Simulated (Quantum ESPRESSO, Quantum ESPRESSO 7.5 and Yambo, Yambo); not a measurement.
## Converging GW for FeS2 (Marcasite) in Yambo

What does each rung of G0W0 on FeS2 (Marcasite) buy?

Calculated with Quantum ESPRESSO 7.5 and Yambo 5.3.0; PBE and many-body steps on it, plane waves.

**1. Starting point**

Symmetry: Pnnm, No. 58, orthorhombic system. The conventional cell has a = 4.445 Å, b = 5.425 Å, c = 3.386 Å, α = 90.00°, β = 90.00°, γ = 90.00°. Nearest to Fe lie 6 S at 2.23 to 2.24 Å. S has 3 Fe at 2.23 to 2.24 Å and 1 S at 2.29 Å nearest. Farther neighbours and most contacts between anions are not listed.

Geometry: measured (diffraction); atoms relaxed with PBE. The runs that relaxed it are not among those shown.

**2. Empty states on the mesh, 4×2×4 mesh, 368 bands**

This step: Quantum ESPRESSO 7.5; DFT, PBE, plane waves, norm-conserving pseudopotentials.

The sums over transitions need many empty states on a uniform mesh; this step solves for them.

pw.in reads:

```
&control
  calculation = 'nscf'
  prefix = 'x'
  outdir = 'o'
  pseudo_dir = 'pseudo'
/
&system
  ibrav = 0
  nat = 6
  ntyp = 2
  ecutwfc = 82.0
  nbnd = 368
  force_symmorphic = .true.
/
&electrons
  conv_thr = 1e-9
  electron_maxstep = 80
  diago_full_acc = .true.
  diago_thr_init = 5e-6
/
ATOMIC_SPECIES
  Fe 55.845 Fe.upf
  S 32.06 S.upf
CELL_PARAMETERS angstrom
  4.4446000000 0.0000000000 0.0000000000
  0.0000000000 5.4246000000 0.0000000000
  0.0000000000 0.0000000000 3.3864000000
ATOMIC_POSITIONS crystal
  Fe 0.0000000000 0.0000000000 0.0000000000
  Fe 0.5000000000 0.5000000000 0.5000000000
  S 0.2067948543 0.3748408759 0.0000000000
  S 0.7932051457 0.6251591241 0.0000000000
  S 0.7067948543 0.1251591241 0.5000000000
  S 0.2932051457 0.8748408759 0.5000000000
K_POINTS automatic
  4 2 4 0 0 0
```

Run with:

```bash
$ OMP_NUM_THREADS=1 mpirun -n 4 pw.x -nk 4 -in pw.in > pw.out
```

Log:

```text
Program PWSCF v.7.5 starts

     This program is part of the open-source Quantum ESPRESSO suite
     for quantum simulation of materials; please cite
         "P. Giannozzi et al., J. Phys.:Condens. Matter 21 395502 (2009);
         "P. Giannozzi et al., J. Phys.:Condens. Matter 29 465901 (2017);
         "P. Giannozzi et al., J. Chem. Phys. 152 154105 (2020);
     in publications or presentations arising from this work. More details at

     Atomic positions and unit cell read from directory:
     o/x.save/

     Message from routine setup:
[...]
k = 0.0000 0.0000-0.6562 (  6922 PWs)   bands (ev):

[...]
[... 34 further rows ...]
   143.9269 143.9269 144.8579 144.8579 144.9693 144.9693 145.6847 145.6847
   147.1222 147.1222 147.1392 147.1392 147.4740 147.4740 148.0483 148.0484

          k = 0.0000-0.4097 0.0000 (  6878 PWs)   bands (ev):

     [... further k-points ...]

     highest occupied, lowest unoccupied level (ev):    12.4718   13.2950

     XML data file, pseudopotentials, collected wavefunctions

=------------------------------------------------------------------------------=
   JOB DONE.
=------------------------------------------------------------------------------=
```

Elapsed: 3.4 min, on 4 MPI ranks of Arm Neoverse V1, shared host; peak memory 1.1 GiB.

Numbers from this step:

- gap: 0.8232 eV
- k of the valence top: 0.25, 0, 0.25
- k of the conduction bottom: 0, -0.5, -0.5
- least direct gap: 1.173 eV
- k points computed: 18
- lowest point of the top converged band, above the valence top: 133.3389 eV

On this mesh the gap is 0.823 eV.

The density comes from a self-consistent run that is not shown.

**3. Conversion and set-up**

This step: Yambo 5.3.0; conversion and set-up on PBE, plane waves, norm-conserving pseudopotentials.

The states are converted to the many-body program's format and the q mesh is built.

Run with:

```bash
$ (cd o/x.save; p2y > p2y.log; mv SAVE ../..); yambo > setup.log
```

Log:

```text
 Yambo, version 5.3.0

 [02] CORE Variables Setup
 =========================

  [02.01] Unit cells
  ==================

  Cell kind             :  Unknown
  Atoms in the cell     :  Fe  S
  number of Fe atoms    :  2
  number of S  atoms    :   4

  List of atomic masses
  Mass of Fe    :  55.84500
  Mass of S     :  32.06000

  List of atomic coordinates    : [cc]
  Fe1       :  0.000000  0.000000  0.000000  order 1
  Fe2       :  4.199538  5.125504  3.199684  order 2
  S1       :  1.736886  3.842497  0.000000  order 3
  S2       :  6.662191  6.408511  0.000000  order 4
[...]
K/Q-points units:
 rlu = crystal or reduced units; cc = cartesian coordinates; iku = interal k-units

 Q [ 1]         [rlu]:  0.000000  0.000000  0.000000
 Q [ 2]         [rlu]:  0.000000  0.000000  0.250000
 Q [ 3]         [rlu]:  0.000000  0.000000 -0.500000
[...]
Q [ 8]         [rlu]:  0.250000  0.000000  0.250000
 Q [ 9]         [rlu]:  0.250000  0.000000 -0.500000
 Q [10]         [rlu]:  0.250000 -0.500000  0.000000
     [... 6 further rows ...]
 Q [17]         [rlu]: -0.500000 -0.500000  0.250000
 Q [18]         [rlu]: -0.500000 -0.500000 -0.500000

  [03.01] X indexes
  =================

   [03.01.01] Sigma indexes
   ========================

 [06] Game Over & Game summary
```

**4. 70 bands, 68 eV**

Now the one-shot GW correction: screening in the RPA, then the self-energy of the levels asked for.

This step: G0W0 on PBE, plane waves, norm-conserving pseudopotentials.

gw1.in reads:

```
HF_and_locXC
gw0
dyson
ppa
em1d
rim_cut
RandQpts= 1000000
RandGvec= 1 RL
EXXRLvcs= 82 Ry
VXCRLvcs= 328 Ry
Chimod= "HARTREE"
% BndsRnXp
 1 | 70 |
%
NGsBlkXp= 5 Ry
% LongDrXp
 1 | 1 | 1 |
%
% GbndRnge
 1 | 70 |
%
DysSolver= "n"
ExtendOut
PPAPntXp= 27.21138 eV
% QPkrange
 8 | 8 | 27 | 30 |
 6 | 6 | 27 | 30 |
 1 | 1 | 27 | 30 |
%
```

Run with:

```bash
$ OMP_NUM_THREADS=2 mpirun -n 2 yambo -F gw1.in -J gw1 -C gw1 > gw1.log
```

Log:

```text
 Yambo, version 5.3.0

 [02] CORE Variables Setup
 =========================

  [... cell, symmetries and grids as in the set-up ...]

  [02.05] Energies & Occupations
  ==============================

  [X] === General ===
  [X] Electronic Temperature                        :  0.000000  0.000000 [eV K]
  [X] Bosonic    Temperature                        :  0.000000  0.000000 [eV K]
  [X] Finite Temperature mode                       : no
  [X] El. density                                   :  0.68588E+24 [cm-3]
  [X] Fermi Level                                   :  12.47180 [eV]

  [X] === Gaps and Widths ===
  [X] Conduction Band Min                           :  0.823245 [eV]
  [X] Valence Band Max                              :  0.000000 [eV]
  [X] Filled Bands                                  :  28
  [X] Empty Bands                                   :    29   368
  [X] Direct Gap                                    :  1.173163 [eV]
  [X] Direct Gap localized at k                     :   6
  [X] Indirect Gap                                  :  0.823245 [eV]
  [X] Indirect Gap between kpts                     :   8   6
  [X] Last valence band width                       :  0.892804 [eV]
  [X] 1st conduction band width                     :  0.975333 [eV]

 [03] Transferred momenta grid and indexing
 ==========================================

 IBZ Q-points                                      :  18
 BZ  Q-points                                      :   32

 K/Q-points units:
 rlu = crystal or reduced units; cc = cartesian coordinates; iku = interal k-units

 Q [ 1]         [rlu]:  0.000000  0.000000  0.000000
 Q [ 2]         [rlu]:  0.000000  0.000000  0.250000
 Q [ 3]         [rlu]:  0.000000  0.000000 -0.500000
 Q [ 4]         [rlu]:  0.000000 -0.500000  0.000000
 Q [ 5]         [rlu]:  0.000000 -0.500000  0.250000
 Q [ 6]         [rlu]:  0.000000 -0.500000 -0.500000
 Q [ 7]         [rlu]:  0.250000  0.000000  0.000000
 Q [ 8]         [rlu]:  0.250000  0.000000  0.250000
 Q [ 9]         [rlu]:  0.250000  0.000000 -0.500000
 Q [10]         [rlu]:  0.250000 -0.500000  0.000000
     [... 6 further rows ...]
 Q [17]         [rlu]: -0.500000 -0.500000  0.250000
 Q [18]         [rlu]: -0.500000 -0.500000 -0.500000

 [04] Coloumb potential Random Integration (RIM)
 ===============================================

  [04.01] RIM initialization
  ==========================

  * Diagonal components only detected *

  8 x (sBL volume)        :  0.112550 [a.u.]
  sBZ random points       :  1000000
  Points outside the sBZ  :   7992674
  RL volume               :  0.450199 [a.u.]
  Integrated volume       :  0.450611 [a.u.]

  [04.02] RIM integrals
  =====================

  Gamma point sphere radius             :  0.087579 [a.u.]
  Points outside the sphere             :   799977
  [Int_sBZ(q=0) 1/q^2]*(Vol_sBZ)^(-1/3) =:  7.519710
                                 should be <:  7.795600

  Summary of Coulomb integrals for non-metallic bands |Q|[au] RIM/Bare

  Q [1] 0.100000E-4 0.964610 * Q [7] 0.187020 0.872515
  Q [2] 0.245461 1.041070 * Q [4] 0.306467 1.163903
  Q [8] 0.308590 1.012540 * Q [10] 0.359024 1.081561
  Q [13] 0.374040 0.969935 * Q [5] 0.392649 1.085503
  Q [11] 0.434913 1.050814 * Q [14] 0.447389 0.993406
  Q [16] 0.483558 1.017768 * Q [3] 0.490922 1.016754
  Q [9] 0.525339 1.011772 * Q [17] 0.542291 1.015716
  Q [6] 0.578728 1.024605 * Q [12] 0.608197 1.019086
  Q [15] 0.617180 1.004442 * Q [18] 0.689081 1.010257

 [05] Dipoles
 ============

  [05.01] Setup: observables and procedures
  =========================================

  [WARNING] [x,Vnl] slows the Dipoles computation. To neglect it rename the ns.kb_pp file

 [06] Dynamic Dielectric Matrix (PPA)
 ====================================

 [WR./gw1//ndb.pp]---------------------------------------------------------------
  Brillouin Zone Q/K grids (IBZ/BZ)                :   18   32   18   32
  RL vectors                                       :   8565 [WF]
  Coulomb cutoff potential                         : none
  Electronic Temperature                           :  0.000000 [K]
  Bosonic    Temperature                           :  0.000000 [K]
  PPA    diel. fun.  energies                      : Perdew, Burke & Ernzerhof(X)+Perdew, Burke & Ernzerhof(C)
  wavefunctions                                    : Perdew, Burke & Ernzerhof(X)+Perdew, Burke & Ernzerhof(C)
  Global Gauge                                     : length
  X matrix size                                    :  113
  X band range                                     :    1   70
  X e/h energy range                               : -1.000000 -1.000000 [eV]
  X Time ordering                                  : R
  X Hxc Kernel                                     : HARTREE
  X Drude frequency                                :  0.000000  0.000000
  X poles                                          :  100.0000 [o/o]
  RL vectors in the sum                            :   8565
  [r,Vnl] included                                 : yes
  Field direction                                  :  0.577350E-5  0.577350E-5  0.577350E-5
  BZ energy Double Grid                            : no
  BZ energy DbGd points                            : 0
  BZ Q point size factor                           : -1.000000
  X Optical Averaged directions                    : none

 [07] Local Exchange-Correlation + Non-Local Fock
 ================================================

 [VXC] Plane waves :   55335
 [EXS] Plane waves :   6915

 QP @ state[ 1 ] K range:  1  1
 QP @ state[ 1 ] b range:  27  30
 QP @ state[ 2 ] K range:   6   6
 QP @ state[ 2 ] b range:  27  30
 QP @ state[ 3 ] K range:   8   8
 QP @ state[ 3 ] b range:  27  30

 [xc] Functional : Perdew, Burke & Ernzerhof(X)+Perdew, Burke & Ernzerhof(C)
 [xc] LIBXC used to calculate xc functional
  PP Number of Atomic Species                      :  2
  NLCC RL compoments                               :   55335
  PP Number of Atomic Species                      :  2
  NLCC RL compoments                               :   55335

 [xc] E_xc :  -35.06970 [Ha]
      E_xc :  -70.13940 [Ry]

  Local XC kind (lXC) : Perdew, Burke & Ernzerhof(X)+Perdew, Burke & Ernzerhof(C)
  Non-Local XC kind (nlXC) : Hartree-Fock

  Corrections @ K [1] :  [eV]
 <27|nlXC|27> = -30.40537 -0.99490E-17 <27|lXC|27> = -26.41995  0.18862E-15
 <28|nlXC|28> = -27.59654  0.31428E-17 <28|lXC|28> = -25.61536 -0.43483E-18
 <29|nlXC|29> = -9.826353 -0.39158E-17 <29|lXC|29> = -13.31024 -0.18882E-15
 <30|nlXC|30> = -22.31528 -0.41408E-17 <30|lXC|30> = -26.68000 -0.94250E-16

  Corrections @ K [6] :  [eV]
 <27|nlXC|27> = -32.48619  0.16300E-16 <27|lXC|27> = -27.06333  0.92565E-20
 <28|nlXC|28> = -32.48553  0.29126E-16 <28|lXC|28> = -27.06353 -0.47083E-16
[...]
Corrections @ K [8] :  [eV]
[...]
<28|nlXC|28> = -29.71515  0.76120E-17 <28|lXC|28> = -25.40043 -0.94366E-16
 <29|nlXC|29> = -17.79791 -0.22335E-17 <29|lXC|29> = -23.69270 -0.54884E-20
 <30|nlXC|30> = -18.05437  0.36566E-17 <30|lXC|30> = -23.05141 -0.94222E-16

 [08] Dyson equation: Newton solver
 ==================================

  [08.01] G0W0 (W PPA)
  ====================

  [  GW  ] Bands range     :    1   70
  [GW/PPA] G damping       :  0.100000 [eV]

  QP @ state[ 1 ] K range:  1  1
  QP @ state[ 1 ] b range:  27  30
  QP @ state[ 2 ] K range:   6   6
  QP @ state[ 2 ] b range:  27  30
  QP @ state[ 3 ] K range:   8   8
  QP @ state[ 3 ] b range:  27  30

   Sc/G bands                                       :    1   70
   Sc/G damping                                     :  0.100000 ev
   Sc bands terminator                              : no
   Sx RL components                                 :   6915

   QP @ state[ 1 ] K range                          :  1  1
   QP @ state[ 1 ] b range                          :  27  30
   QP @ state[ 2 ] K range                          :   6   6
   QP @ state[ 2 ] b range                          :  27  30
   QP @ state[ 3 ] K range                          :   8   8
   QP @ state[ 3 ] b range                          :  27  30
   GF energies kind                                 : Perdew, Burke & Ernzerhof(X)+Perdew, Burke & Ernzerhof(C)
   GF WF`s kind                                     : Perdew, Burke & Ernzerhof(X)+Perdew, Burke & Ernzerhof(C)
   Xs energies kind                                 : Perdew, Burke & Ernzerhof(X)+Perdew, Burke & Ernzerhof(C)
   Xs WF`s kind                                     : Perdew, Burke & Ernzerhof(X)+Perdew, Burke & Ernzerhof(C)

 [11] Game Over & Game summary
```

This step gave:

```
G0W0 gap on the points computed              : 0.7240 eV
starting gap on the mesh                     : 0.8232 eV
k of the valence top                         : 0.25, 0, 0.25
k of the conduction bottom                   : 0, 0, 0
least direct G0W0 gap on the computed points : 1.023 eV
Z at the valence top                         : 0.7173
Z at the conduction bottom                   : 0.7907
```

The gap on the mesh goes from 0.82 eV to 0.72 eV, a correction of −0.10 eV.

(Part 1 of 2 ends here.)

[Paths, hosts, dates, memory and timing lines, banners, echoed tables and standing remarks are left out of the program output.]

[Logs are printed without paths, hosts, clocks, repeated set-up lines and the standing remarks that a program may print on its own settings, such as how far it seeks lower states.]

[Runs of the session that timed out or met a known fault of the program may be left out.]

[Hosts, paths, dates, database ids (printed as entryN), source tags and the programs' standing remarks are cut or masked in the printed files.]
